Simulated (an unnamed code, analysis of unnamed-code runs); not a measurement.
## A hop of Li in Li6Br3N (P2_1/c), charge −1

Aim: the barrier of one jump in Li6Br3N (P2_1/c) at charge −1: V_Li hop (2.7 Å). The model is a cell of 40 host atoms with 1 Li taken out; Li is the atom that moves.

Program: the unnamed code. Level of theory: plane-wave PAW DFT, PBEsol; nudged elastic band between two relaxed defect structures at fixed charge in a uniform background. Results are calculated unless marked as measured.

**1. The starting structure**

The cell holds 39 atoms: 23 Li, 12 Br and 4 N. Its edges and angles: a = 8.816 Å, b = 8.816 Å, c = 10.790 Å, α = 66.5°, β = 113.5°, γ = 88.8°. It derives from Li6Br3N (space group P2_1/c). Nearest the centre at fractional (0.290, 0.329, 0.382): Li16 at 1.33 Å, N36 at 1.37 Å, Li22 at 2.34 Å, Li14 at 2.38 Å, Br30 at 2.62 Å, Br24 at 2.93 Å, Li8 at 3.02 Å, Li1 at 3.06 Å. The cell carries charge −1.

As a file:

```xyz
39
Lattice="6.1667 6.2999 -0.0116 -6.1667 6.2999 0.0116 -6.1277 0.0000 8.8814" Properties=species:S:1:pos:R:3 pbc="T T T"
Li   -2.4733    2.7081    6.2096
Li   -2.4733    9.0080    6.2096
Li  -10.7092    5.2734    8.6276
Li   -4.5425    5.2734    8.6160
Li   -1.5852    7.3265    0.2654
Li    4.5815    7.3265    0.2538
Li   -1.4787   10.4764    4.1753
Li   -4.6490    2.1234    4.7061
Li   -4.6490    8.4233    4.7061
Li   -0.9849    4.7947    0.6708
Li   -0.9849   11.0946    0.6708
Li   -6.7182    5.8581    7.1125
Li   -0.5515    5.8581    7.1008
Li   -4.0487    4.6552    5.1115
Li   -4.0487   10.9551    5.1115
Li   -3.6544    3.5918    2.6718
Li   -3.6544    9.8917    2.6718
Li   -5.5762    6.7418    1.7806
Li    0.5905    6.7418    1.7689
Li   -5.1428    1.5053    8.2106
Li   -5.1428    7.8052    8.2106
Li   -2.0790    1.6447    3.7699
Li   -2.0790    7.9446    3.7699
Br   -0.0212    3.0128    2.2969
Br   -0.0212    9.3128    2.2969
Br   -6.1064    3.2871    6.5845
Br   -6.1064    9.5870    6.5845
Br   -9.2518    6.4370    6.7493
Br   -3.0851    6.4370    6.7376
Br   -3.0426    6.1628    2.1438
Br    3.1241    6.1628    2.1321
Br   -3.0834    3.1500    0.0058
Br    3.0834    3.1500   -0.0058
Br   -6.1472    6.2999    4.4465
Br    0.0195    6.2999    4.4349
N    -3.0638    3.1500    4.4407
N    -3.0638    9.4499    4.4407
N     0.0000    0.0000    0.0000
N     0.0000    6.2999    0.0000
```

The cell's shortest repeat is 8.8 Å.

**2. Relaxation of the start point, charge −1**

A barrier is counted from a minimum, so both ends are relaxed first. Small random displacements break the symmetry of the ideal sites, so that the defect can distort if it gains by it. The charge of −1 is set by the electron count, and a uniform background keeps the cell neutral.

The input, qm1.start/input.yaml:

```yaml
crystal:
  lattice:
    - [6.16672471, 6.29991558, -0.01161901]
    - [-6.16672471, 6.29991558, 0.01161901]
    - [-6.12768378, 0.0, 8.88140991]
  atoms:
    - { symbol: Li, position: [0.36196013, 0.06790239, 0.69955842] }
    - { symbol: Li, position: [0.86196013, 0.56790239, 0.69955842] }
    - { symbol: Li, position: [0.03235465, 0.80470051, 0.9704135] }
    - { symbol: Li, position: [0.53235465, 0.30470051, 0.9704135] }
    - { symbol: Li, position: [0.46764535, 0.69529949, 0.0295865] }
    - { symbol: Li, position: [0.96764535, 0.19529949, 0.0295865] }
    - { symbol: Li, position: [0.94529949, 0.71764535, 0.4704135] }
    - { symbol: Li, position: [0.05470051, 0.28235465, 0.5295865] }
    - { symbol: Li, position: [0.55470051, 0.78235465, 0.5295865] }
    - { symbol: Li, position: [0.3381532, 0.42291461, 0.07542085] }
    - { symbol: Li, position: [0.8381532, 0.92291461, 0.07542085] }
    - { symbol: Li, position: [0.31790239, 0.61196013, 0.80044158] }
    - { symbol: Li, position: [0.81790239, 0.11196013, 0.80044158] }
    - { symbol: Li, position: [0.32708539, 0.4118468, 0.57542085] }
    - { symbol: Li, position: [0.82708539, 0.9118468, 0.57542085] }
    - { symbol: Li, position: [0.13803987, 0.43209761, 0.30044158] }
    - { symbol: Li, position: [0.63803987, 0.93209761, 0.30044158] }
    - { symbol: Li, position: [0.18209761, 0.88803987, 0.19955842] }
    - { symbol: Li, position: [0.68209761, 0.38803987, 0.19955842] }
    - { symbol: Li, position: [0.1618468, 0.07708539, 0.92457915] }
    - { symbol: Li, position: [0.6618468, 0.57708539, 0.92457915] }
    - { symbol: Li, position: [0.17291461, 0.0881532, 0.42457915] }
    - { symbol: Li, position: [0.67291461, 0.5881532, 0.42457915] }
    - { symbol: Br, position: [0.36605329, 0.11218162, 0.25895602] }
    - { symbol: Br, position: [0.86605329, 0.61218162, 0.25895602] }
    - { symbol: Br, position: [0.13394671, 0.38781838, 0.74104398] }
    - { symbol: Br, position: [0.63394671, 0.88781838, 0.74104398] }
    - { symbol: Br, position: [0.13781838, 0.88394671, 0.75895602] }
    - { symbol: Br, position: [0.63781838, 0.38394671, 0.75895602] }
    - { symbol: Br, position: [0.36218162, 0.61605329, 0.24104398] }
    - { symbol: Br, position: [0.86218162, 0.11605329, 0.24104398] }
    - { symbol: Br, position: [0.0, 0.5, 0.0] }
    - { symbol: Br, position: [0.5, 0.0, 0.0] }
    - { symbol: Br, position: [0.25, 0.75, 0.5] }
    - { symbol: Br, position: [0.75, 0.25, 0.5] }
    - { symbol: "N", position: [0.25, 0.25, 0.5] }
    - { symbol: "N", position: [0.75, 0.75, 0.5] }
    - { symbol: "N", position: [0.0, 0.0, 0.0] }
    - { symbol: "N", position: [0.5, 0.5, 0.0] }
total_charge: -1
basis:
  ecutwfc: 420
  xc_grid: 2
hamiltonian:
  xc: pbesol
kpoints:
  mp_grid: { grid: [1, 1, 1], shift: [0.25, 0.25, 0.25] }
scf:
  occupations: { method: fixed }
  max_iter: 60
output:
  forces: true
relax:
  f_tol: 0.015
  max_steps: 70
  random_displacement: { amplitude: 0.03, seed: 749 }
```

Command:

```bash
dft run input.yaml --threads 4 --pin off --max-ram 7536MiB --backend cpu --events-out ev --progress --plain --runs-dir out
```

Numbers of over 12 decimals in the logs are rounded to 6 here.

What it wrote:

```text
[... repeated set-up lines and file paths are left out, and long positions are rounded to six places ...]
The last accepted step is kept in <dir> (removed where the run ends without a failure and the disk answers)
Engine: dft, aarch64-unknown-linux-gnu
Pseudopotentials: kind: paw
Pseudopotential: Li, paw, valence charge 3, recommended cutoff 420 eV (normal), Li.paw
Pseudopotential: Br, paw, valence charge 7, recommended cutoff 420 eV (normal), Br.paw
Pseudopotential: N, paw, valence charge 5, recommended cutoff 420 eV (normal), N.paw
Functional definition: PBEsol
  exchange = pbesol_x
  correlation = pbesol_c
Crystal: 39 atoms, lattice volume = 689.186 Å³
Basis set: ecut = 420 eV, 13477 PW (Γ), exchange–correlation on 120×120×150 points (8 copies of the dense FFT grid, shifted against one another)
Bands: 126, of which v1, the nominal top of the filled ones, is band 87 counted from 1 (86 counted from 0)
Symmetry: 1 space group operations
k-points: 1
Non-local potential: Li, projectors of the file, l = 0: 3, l = 1: 2, l = 2: 1
Non-local potential: Br, projectors of the file, l = 0: 2, l = 1: 2, l = 2: 2
Non-local potential: N, projectors of the file, l = 0: 2, l = 1: 2, l = 2: 1
PAW form: soft (Blöchl's): semilocal exchange-correlation on the pseudo side does not see the compensation charge
PAW frozen core: Br, regenerated for the run's functional, and the local potential with it (the file was generated under x = pbe(κ = 0.804, μ = 0.219515), c = pbe(β = 0.066725))
PAW frozen core: N, regenerated for the run's functional, and the local potential with it (the file was generated under x = pbe(κ = 0.804, μ = 0.219515), c = pbe(β = 0.066725))
PAW one-centre angular grid: Li, 110 points (default); XC on 64 Gauss nodes
PAW one-centre angular grid: Br, 110 points (default); XC on 64 Gauss nodes
PAW one-centre angular grid: N, 110 points (default); XC on 64 Gauss nodes
Initial density: superposition of atomic densities (neutral atoms scaled as one to the charged cell's electrons: chi_scale 0, normalization atom), corrected by the library's trained network
Initial wavefunctions: pseudopotential atomic-orbital guess
Functional: x = pbesol(κ = 0.804, μ = 0.123457), c = pbesol(β = 0.046)
SCF iter   1: F=—  HF=-39058.374049 eV  |F-HF|=—  |Δ(HF+E_count)|=         —  Δρ=9.13e-3  dr2=8.03e-1  ethr=1.77e-3  ⟨swp⟩=6.0  Hψ=475  notcnv=0  defer=35
preconditioner: auto → Resta (q_TF=auto, 2.169 Å⁻¹)  ε∞=3.6  [insulator: Δε(μ)=2.469 eV  Ē_g=8.868 eV  n_scr=122 (ndim 8)  ℏωp=14.4 eV  f_vac=0.001  ε∞_Penn≈3.6]
SCF iter   2: F=—  HF=-39058.206135 eV  |F-HF|=—  |Δ(HF+E_count)|=   1.68e-1  Δρ=4.70e-3  dr2=1.70e-1  ethr=4.61e-4  ⟨swp⟩=2.0  Hψ=188  notcnv=0  defer=37
SCF iter   3: F=—  HF=-39058.172349 eV  |F-HF|=—  |Δ(HF+E_count)|=   3.38e-2  Δρ=2.12e-3  dr2=5.48e-2  ethr=9.76e-5  ⟨swp⟩=2.0  Hψ=150  notcnv=0  defer=19
automatic band count: iteration 3 solves 108 bands in place of 126: the levels show a gap, and the empty bands left out lie too high to hold charge; the band table lists the bands solved (type scf.n_extra_bands for more)
SCF iter   4: F=—  HF=-39058.160809 eV  |F-HF|=—  |Δ(HF+E_count)|=   1.15e-2  Δρ=6.40e-4  dr2=4.04e-3  ethr=3.15e-5  ⟨swp⟩=3.0  Hψ=199  notcnv=0  defer=19
SCF iter   5: F=—  HF=-39058.161714 eV  |F-HF|=—  |Δ(HF+E_count)|=   9.05e-4  Δρ=6.95e-4  dr2=4.49e-3  ethr=2.32e-6  ⟨swp⟩=3.0  Hψ=172  notcnv=0  defer=19
SCF iter   6: F=—  HF=-39058.161088 eV  |F-HF|=—  |Δ(HF+E_count)|=   6.26e-4  Δρ=8.62e-5  dr2=6.97e-5  ethr=2.32e-6  ⟨swp⟩=3.0  Hψ=147  notcnv=0  defer=19
SCF iter   7: F=—  HF=-39058.161116 eV  |F-HF|=—  |Δ(HF+E_count)|=   2.83e-5  Δρ=3.58e-5  dr2=1.14e-5  ethr=4.01e-8  ⟨swp⟩=3.0  Hψ=151  notcnv=0  defer=19
SCF iter   8: F=—  HF=-39058.161117 eV  |F-HF|=—  |Δ(HF+E_count)|=   8.30e-7  Δρ=2.66e-5  dr2=6.19e-6  ethr=3.23e-9  ⟨swp⟩=5.0  Hψ=324  notcnv=0
SCF iter   9: F=-39058.161116 eV  HF=-39058.161116 eV  |F-HF|=2.71e-7  |Δ(HF+E_count)|=   6.36e-7  Δρ=7.80e-6  dr2=5.71e-7  ethr=3.23e-9  ⟨swp⟩=4.0  Hψ=304  notcnv=0
SCF 1 converged in 9 iterations: F = -39058.161116 eV  dr2 = 5.71e-7
  greatest PAW one-centre occupation: 1.000 electrons in one spin orbital (limit 2), on the Li atom at site 11 (counted from 0), in its partial waves of l = 0
relax step   1: F+E_penalty+E_count = -39058.16111621 eV  Δ(F+E_penalty+E_count) = +0.000e0 eV  max|allowed force component| = 9.814e-1 eV/Å  Δτ_max = 0.0000 Å  (9 SCF iters, dr2 threshold 5.63e-6 eV, accepted)
[... the SCF cycles and remarks between the steps are left out from here to the last step ...]
relax step   2: F+E_penalty+E_count = -39058.46319038 eV  Δ(F+E_penalty+E_count) = -3.021e-1 eV  max|allowed force component| = 3.669e-1 eV/Å  Δτ_max = 0.1942 Å  (6 SCF iters, dr2 threshold 6.02e-5 eV, accepted)
relax step   3: F+E_penalty+E_count = -39058.58328013 eV  Δ(F+E_penalty+E_count) = -1.201e-1 eV  max|allowed force component| = 7.766e-2 eV/Å  Δτ_max = 0.2000 Å  (7 SCF iters, dr2 threshold 8.41e-6 eV, accepted)
relax step   4: F+E_penalty+E_count = -39058.59630444 eV  Δ(F+E_penalty+E_count) = -1.302e-2 eV  max|allowed force component| = 5.231e-2 eV/Å  Δτ_max = 0.1423 Å  (8 SCF iters, dr2 threshold 3.77e-7 eV, accepted)
relax step   5: F+E_penalty+E_count = -39058.60618948 eV  Δ(F+E_penalty+E_count) = -9.885e-3 eV  max|allowed force component| = 1.788e-2 eV/Å  Δτ_max = 0.2000 Å  (8 SCF iters, accepted)
relax step   6: F+E_penalty+E_count = -39058.61246085 eV  Δ(F+E_penalty+E_count) = -6.271e-3 eV  max|allowed force component| = 2.032e-2 eV/Å  Δτ_max = 0.2000 Å  (8 SCF iters, accepted)
relax step   7: F+E_penalty+E_count = -39058.61812652 eV  Δ(F+E_penalty+E_count) = -5.666e-3 eV  max|allowed force component| = 1.078e-1 eV/Å  Δτ_max = 0.1967 Å  (8 SCF iters, accepted)
relax step   8: F+E_penalty+E_count = -39058.62243626 eV  Δ(F+E_penalty+E_count) = -4.310e-3 eV  max|allowed force component| = 2.126e-1 eV/Å  Δτ_max = 0.1920 Å  (7 SCF iters, dr2 threshold 1.16e-5 eV, accepted)
relax step   9: F+E_penalty+E_count = -39058.62484419 eV  Δ(F+E_penalty+E_count) = -2.408e-3 eV  max|allowed force component| = 3.249e-1 eV/Å  Δτ_max = 0.1947 Å  (5 SCF iters, dr2 threshold 4.52e-5 eV, accepted)
relax step  10: F+E_penalty+E_count = -39058.63010736 eV  Δ(F+E_penalty+E_count) = -5.263e-3 eV  max|allowed force component| = 3.767e-1 eV/Å  Δτ_max = 0.1756 Å  (5 SCF iters, dr2 threshold 1.00e-4 eV, accepted)
relax step  11: F+E_penalty+E_count = -39058.65472517 eV  Δ(F+E_penalty+E_count) = -2.462e-2 eV  max|allowed force component| = 8.170e-2 eV/Å  Δτ_max = 0.1724 Å  (5 SCF iters, dr2 threshold 1.00e-4 eV, accepted)
relax step  12: F+E_penalty+E_count = -39058.65747031 eV  Δ(F+E_penalty+E_count) = -2.745e-3 eV  max|allowed force component| = 2.326e-2 eV/Å  Δτ_max = 0.0998 Å  (7 SCF iters, dr2 threshold 4.17e-7 eV, accepted)
relax step  13: F+E_penalty+E_count = -39058.65850250 eV  Δ(F+E_penalty+E_count) = -1.032e-3 eV  max|allowed force component| = 3.359e-2 eV/Å  Δτ_max = 0.0483 Å  (7 SCF iters, accepted)
SCF iter   1: F=—  HF=-39058.659310 eV  |F-HF|=—  |Δ(HF+E_count)|=         —  Δρ=6.37e-4  dr2=2.31e-3  ethr=1.38e-5  ⟨swp⟩=4.0  Hψ=184  notcnv=0  defer=19
automatic band count: iteration 1 solves 108 bands in place of 126: the levels show a gap, and the empty bands left out lie too high to hold charge; the band table lists the bands solved (type scf.n_extra_bands for more)
SCF iter   2: F=—  HF=-39058.659260 eV  |F-HF|=—  |Δ(HF+E_count)|=   5.01e-5  Δρ=3.44e-4  dr2=6.03e-4  ethr=1.33e-6  ⟨swp⟩=2.0  Hψ=165  notcnv=0  defer=19
SCF iter   3: F=—  HF=-39058.659364 eV  |F-HF|=—  |Δ(HF+E_count)|=   1.04e-4  Δρ=2.33e-4  dr2=4.67e-4  ethr=3.47e-7  ⟨swp⟩=2.0  Hψ=148  notcnv=0  defer=16
SCF iter   4: F=—  HF=-39058.659285 eV  |F-HF|=—  |Δ(HF+E_count)|=   7.84e-5  Δρ=2.87e-5  dr2=7.65e-6  ethr=2.68e-7  ⟨swp⟩=2.0  Hψ=147  notcnv=0  defer=12
SCF iter   5: F=—  HF=-39058.659370 eV  |F-HF|=—  |Δ(HF+E_count)|=   8.42e-5  Δρ=1.86e-5  dr2=2.80e-6  ethr=4.40e-9  ⟨swp⟩=3.0  Hψ=180  notcnv=0  defer=12
SCF iter   6: F=—  HF=-39058.659369 eV  |F-HF|=—  |Δ(HF+E_count)|=   2.27e-7  Δρ=6.69e-6  dr2=2.50e-7  ethr=1.61e-9  ⟨swp⟩=2.0  Hψ=147  notcnv=0  defer=12
SCF iter   7: F=-39058.659369 eV  HF=-39058.659369 eV  |F-HF|=1.16e-8  |Δ(HF+E_count)|=   1.66e-7  Δρ=1.33e-6  dr2=1.26e-8  ethr=5.75e-11  ⟨swp⟩=4.0  Hψ=337  notcnv=0
SCF 14 converged in 7 iterations: F = -39058.659369 eV  dr2 = 1.26e-8
relax step  14: F+E_penalty+E_count = -39058.65936947 eV  Δ(F+E_penalty+E_count) = -8.670e-4 eV  max|allowed force component| = 2.854e-3 eV/Å  Δτ_max = 0.0203 Å  (7 SCF iters, accepted)
SCF converged after 7 iterations
Free energy (F): -39058.659369 eV
Harris-Foulkes:  -39058.659369 eV  (|F-HF|=1.16e-8)
Internal energy: -39058.659369 eV  (E = F + TS)
E sigma→0 (E₀):  -39058.659369 eV
Fermi energy:    3.714531 eV
--- Per-component energies (eV) ---
  E_band       = -2183.479087
  E_kinetic    = 2648.252292
  E_local      = -6620.537765  (includes V_loc(G=0)·N_el)
  E_nonlocal   = 272.120154
  E_hartree    = 1946.654330
  E_xc         = -3640.358234
  E_vxc        = -1892.467145  (∫ρ·V_xc dr)
  E_paw        = -27373.915115  (= ΣΔE_a)
  E_vpaw       = -484.155776  (= ΣTr[D̂ρ^β])
  E_aug_tail   = 0.000544  (compensation charges beyond the density's cutoff)
  E_ewald      = -6292.095213
  E_core_change = 1.219639  (= ΣΔE_core)
  E_smearing   = -0.000000  (= −TS)
  E_closure    = 0.000000  (closes the sum)
  E_deformation_potential = -10.909452  (in the stress; not in F)
  Σ components = -39058.659369   (vs F -39058.659369, Δ=0.00e0)
--- Forces (eV/Å), atoms counted from 1 ---
  atom   1  Li    -0.00010945     0.00079686    -0.00124677
  atom   2  Li     0.00083538     0.00017639     0.00061157
  atom   3  Li    -0.00015191     0.00122658     0.00083819
  atom   4  Li    -0.00137786     0.00166085     0.00114264
  atom   5  Li     0.00075374    -0.00084907    -0.00110178
  atom   6  Li     0.00061317    -0.00058005    -0.00062899
  atom   7  Li    -0.00048419     0.00157666    -0.00140555
  atom   8  Li     0.00093802     0.00062602     0.00052003
  atom   9  Li    -0.00093158    -0.00051019     0.00060110
  atom  10  Li     0.00118131    -0.00091061    -0.00186735
  atom  11  Li    -0.00079593    -0.00014022    -0.00094819
  atom  12  Li    -0.00093955     0.00037449    -0.00160613
  atom  13  Li     0.00034539     0.00013778    -0.00013766
  atom  14  Li    -0.00137619     0.00101775     0.00078451
  atom  15  Li     0.00013950     0.00111373     0.00099805
  atom  16  Li    -0.00096670    -0.00018763    -0.00084857
  atom  17  Li    -0.00120270     0.00068871    -0.00059760
  atom  18  Li     0.00006235    -0.00002843    -0.00002330
  atom  19  Li    -0.00100193    -0.00253344    -0.00129694
  atom  20  Li     0.00013219    -0.00034800    -0.00100482
  atom  21  Li    -0.00116200     0.00053688     0.00176709
  atom  22  Li     0.00028642     0.00056051     0.00135324
  atom  23  Li     0.00137170     0.00052401     0.00070034
  atom  24  Br     0.00067653     0.00072061    -0.00057102
  atom  25  Br     0.00074544    -0.00133434     0.00073519
  atom  26  Br    -0.00099471    -0.00044557     0.00043617
  atom  27  Br     0.00029789    -0.00090414     0.00044421
  atom  28  Br     0.00132345    -0.00036740    -0.00016012
  atom  29  Br     0.00010802     0.00003634    -0.00008406
  atom  30  Br    -0.00149887     0.00056536     0.00100224
  atom  31  Br    -0.00120581    -0.00020696    -0.00037607
  atom  32  Br     0.00039426     0.00035531     0.00064091
  atom  33  Br    -0.00035471     0.00063635     0.00043554
  atom  34  Br     0.00010975     0.00014548    -0.00015375
  atom  35  Br     0.00147901    -0.00035298    -0.00116703
  atom  36  N     -0.00096880    -0.00285444     0.00114014
  atom  37  N      0.00273254    -0.00142978     0.00091569
  atom  38  N     -0.00108717    -0.00085801    -0.00081436
  atom  39  N      0.00206893     0.00136055     0.00096515
  max |Σ_I F_I| component: 1.51e-5 eV/Å
--- Relaxed structure (14 steps of the walk, 14 accepted, 0 SCFs on fresh bases) ---
  F+E_penalty+E_count = -39058.65936947 eV   max|allowed force component| = 2.854e-3 eV/Å
  atoms:
    - { symbol: Li, position: [0.348517, 0.068475, 0.689712] }
    - { symbol: Li, position: [0.859532, 0.578997, 0.700232] }
    - { symbol: Li, position: [0.005254, 0.808249, 0.960457] }
    - { symbol: Li, position: [0.541622, 0.301530, 0.971418] }
    - { symbol: Li, position: [0.447816, 0.691110, 0.025773] }
    - { symbol: Li, position: [0.967896, 0.194631, 0.029913] }
    - { symbol: Li, position: [0.943024, 0.747198, 0.466600] }
    - { symbol: Li, position: [0.071990, 0.315296, 0.536737] }
    - { symbol: Li, position: [0.549251, 0.782481, 0.528398] }
    - { symbol: Li, position: [0.328121, 0.410214, 0.062712] }
    - { symbol: Li, position: [0.828681, 0.927748, 0.075611] }
    - { symbol: Li, position: [0.320771, 0.604780, 0.796241] }
    - { symbol: Li, position: [0.816032, 0.118468, 0.800250] }
    - { symbol: Li, position: [0.438489, 0.324635, 0.514457] }
    - { symbol: Li, position: [0.814283, 0.923511, 0.576157] }
    - { symbol: Li, position: [0.136564, 0.436596, 0.307786] }
    - { symbol: Li, position: [0.630437, 0.937085, 0.299128] }
    - { symbol: Li, position: [0.173043, 0.880835, 0.202620] }
    - { symbol: Li, position: [0.674734, 0.383983, 0.205187] }
    - { symbol: Li, position: [0.162209, 0.068170, 0.935015] }
    - { symbol: Li, position: [0.663338, 0.578930, 0.933395] }
    - { symbol: Li, position: [0.196975, 0.098400, 0.413061] }
    - { symbol: Li, position: [0.685899, 0.594755, 0.425941] }
    - { symbol: Br, position: [0.354784, 0.107773, 0.241701] }
    - { symbol: Br, position: [0.862756, 0.618572, 0.265299] }
    - { symbol: Br, position: [0.124126, 0.385132, 0.761823] }
    - { symbol: Br, position: [0.642785, 0.879499, 0.750445] }
    - { symbol: Br, position: [0.133194, 0.865425, 0.771737] }
    - { symbol: Br, position: [0.638598, 0.389860, 0.754628] }
    - { symbol: Br, position: [0.370547, 0.618530, 0.254301] }
    - { symbol: Br, position: [0.852235, 0.114569, 0.235970] }
    - { symbol: Br, position: [-0.001378, 0.494139, 0.017759] }
    - { symbol: Br, position: [0.494196, -0.001739, -0.007898] }
    - { symbol: Br, position: [0.245932, 0.765864, 0.503089] }
    - { symbol: Br, position: [0.749185, 0.253539, 0.504303] }
    - { symbol: N, position: [0.240390, 0.248426, 0.496627] }
    - { symbol: N, position: [0.747674, 0.759736, 0.500070] }
    - { symbol: N, position: [-0.007715, -0.003220, 0.001794] }
    - { symbol: N, position: [0.498270, 0.495838, 0.001406] }
```

Wall time 34 s (4 threads of Arm Neoverse V2, shared host); peak memory 0.79 GiB.

(Part 1 of 4 ends here.)

[Logs are printed without paths, hosts, clocks, repeated set-up lines and the standing remarks that a program may print on its own settings, such as how far it seeks lower states.]

[Hosts, paths, dates, database ids (printed as entryN), source tags and the programs' standing remarks are cut or masked in the printed files.]
